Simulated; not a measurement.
Consider CuCl (R3m).

```cif
data_structure
_symmetry_space_group_name_H-M 'P 1'
_symmetry_Int_Tables_number 1
_cell_length_a 3.7837
_cell_length_b 3.7837
_cell_length_c 3.7837
_cell_angle_alpha 60.886
_cell_angle_beta 60.886
_cell_angle_gamma 60.886
_cell_volume 39.07
loop_
_atom_site_label
_atom_site_type_symbol
_atom_site_fract_x
_atom_site_fract_y
_atom_site_fract_z
_atom_site_occupancy
Cu1 Cu 0.98729 0.98729 0.98729 1
Cl2 Cl 0.24571 0.24571 0.24571 1
```

The cell and positions are those that the Materials Project relaxed with its own functionals (PBE, PBE+U or r2SCAN), kept fixed. This is not the form that CuCl usually takes at ambient conditions. The program's search for lower electronic states was switched off, so nothing shows that the state found is the lowest. PAW set soft_2, made with PBE.

A constrained-RPA run (non-magnetic LDA; Cu d + anion p, bands v8 to v1, 6×6×6 mesh, medium accuracy) builds 8 functions on bands 6.7 eV wide, with 16.0 electrons in the window. The bare on-site interaction is 26.1 eV and the bare J 0.89 eV.

Q: What U and J survive the screening?

On the Cu d shell, U = 6.26 eV (24 % of the bare value), U′ = 4.83 eV, J = 0.72 eV.

The parent state is non-magnetic and the interaction static (zero frequency); U depends on the window and the orbitals, so it belongs to this model alone. A window that holds the anion p bands defines a model with explicit ligands; its U belongs to that model and is not the U of DFT+U.

The run (SCF and constrained RPA, LDA, CuCl, 2 atoms, k-mesh 8×8×8, cutoff 420 eV, screening k-mesh 6×6×6) took 10 min on 4 threads of Intel Xeon Platinum 8488C (Sapphire Rapids), shared host.

[Paths, hosts, dates, memory and timing lines, banners, echoed tables and standing remarks are left out of the program output.]

[Logs are printed without paths, hosts, clocks, repeated set-up lines and the standing remarks that a program may print on its own settings, such as how far it seeks lower states.]

[Runs of the session that timed out or met a known fault of the program may be left out.]

[Hosts, paths, dates, database ids (printed as entryN), source tags and the programs' standing remarks are cut or masked in the printed files.]
